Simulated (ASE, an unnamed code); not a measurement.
# Settings and their price: fluorite-type SrCl2, displaced supercell (96 atoms)

The cell holds 96 atoms: 32 Sr and 64 Cl. Cell: a = 13.953 Å, b = 13.953 Å, c = 13.953 Å, α = 90.0°, β = 90.0°, γ = 90.0°. It derives from SrCl2 (fluorite-type), repeated 2×2×2. Fluorite-type SrCl2 (a = 6.977 Å), 2 x 2 x 2 conventional cells; every coordinate displaced by a Gaussian of 0.07 Å.

Geometry: as built.

Reference run: Kohn-Sham DFT, PBE, PAW (set soft_2), plane waves (unnamed code), cutoff 420 eV, Γ point, fixed occupations.

- r.m.s. force component: 0.3036 eV/Å
- pressure: 1.513 GPa
- gap (highest filled to lowest empty level): 4.995 eV
- SCF cycles: 7
- time: 51 s on 4 threads of Arm Neoverse V2, shared host

**Question.** The same geometry is run again with each of these changes. How far do the results move, and how long does each run take?
- cutoff 500 eV
- cutoff 350 eV
- functional r2SCAN (500 eV)
- dispersion D4

Differences are against the plane-wave reference (Kohn-Sham DFT, PBE, PAW (set soft_2), plane waves), whose r.m.s. force component is 0.304 eV/Å. Energies are set beside the reference only for runs with its functional, potentials and electron count. The program adds a Pulay correction for the finite basis to its stress, so pressure follows the cutoff otherwise than in a code without one. Times are for 4 threads of Arm Neoverse V2, shared host. The reference's time includes ELF and grids, which some other runs skip.

| run | Δ force, r.m.s. (meV/Å) | share of r.m.s. force (%) | Δ energy (meV/atom) | Δ pressure (GPa) | Δ gap (eV) | cycles | time | host memory (GiB) |
| --- | --- | --- | --- | --- | --- | --- | --- | --- |
| reference | - | - | - | - | - | 7 | 51 s | 3.4 |
| cutoff 500 eV | 0.028 | 0.0092 | -0.0545 | -4.0e-4 | 0 | 7 | 61 s | 4.3 |
| cutoff 350 eV | 0.334 | 0.110 | 0.687 | 0.0015 | 1.0e-4 | 7 | 36 s | 2.8 |
| functional r2SCAN (500 eV) | 20.3 | 6.70 | - | -0.678 | 0.589 | 7 | 1.8 min | 7.3 |
| dispersion D4 | 1.43 | 0.469 | - | -1.12 | 0 | 7 | 45 s | 3.4 |

Among the changes of functional, dispersion, potentials or spin set against this reference, functional r2SCAN (500 eV) moves the forces most, by 20 meV/Å r.m.s. (6.7 %). Among numerical settings the force difference runs from 0.028 meV/Å (cutoff 500 eV) to 0.33 meV/Å (cutoff 350 eV). 

[Hosts, paths, dates, database ids (printed as entryN), source tags and the programs' standing remarks are cut or masked in the printed files.]
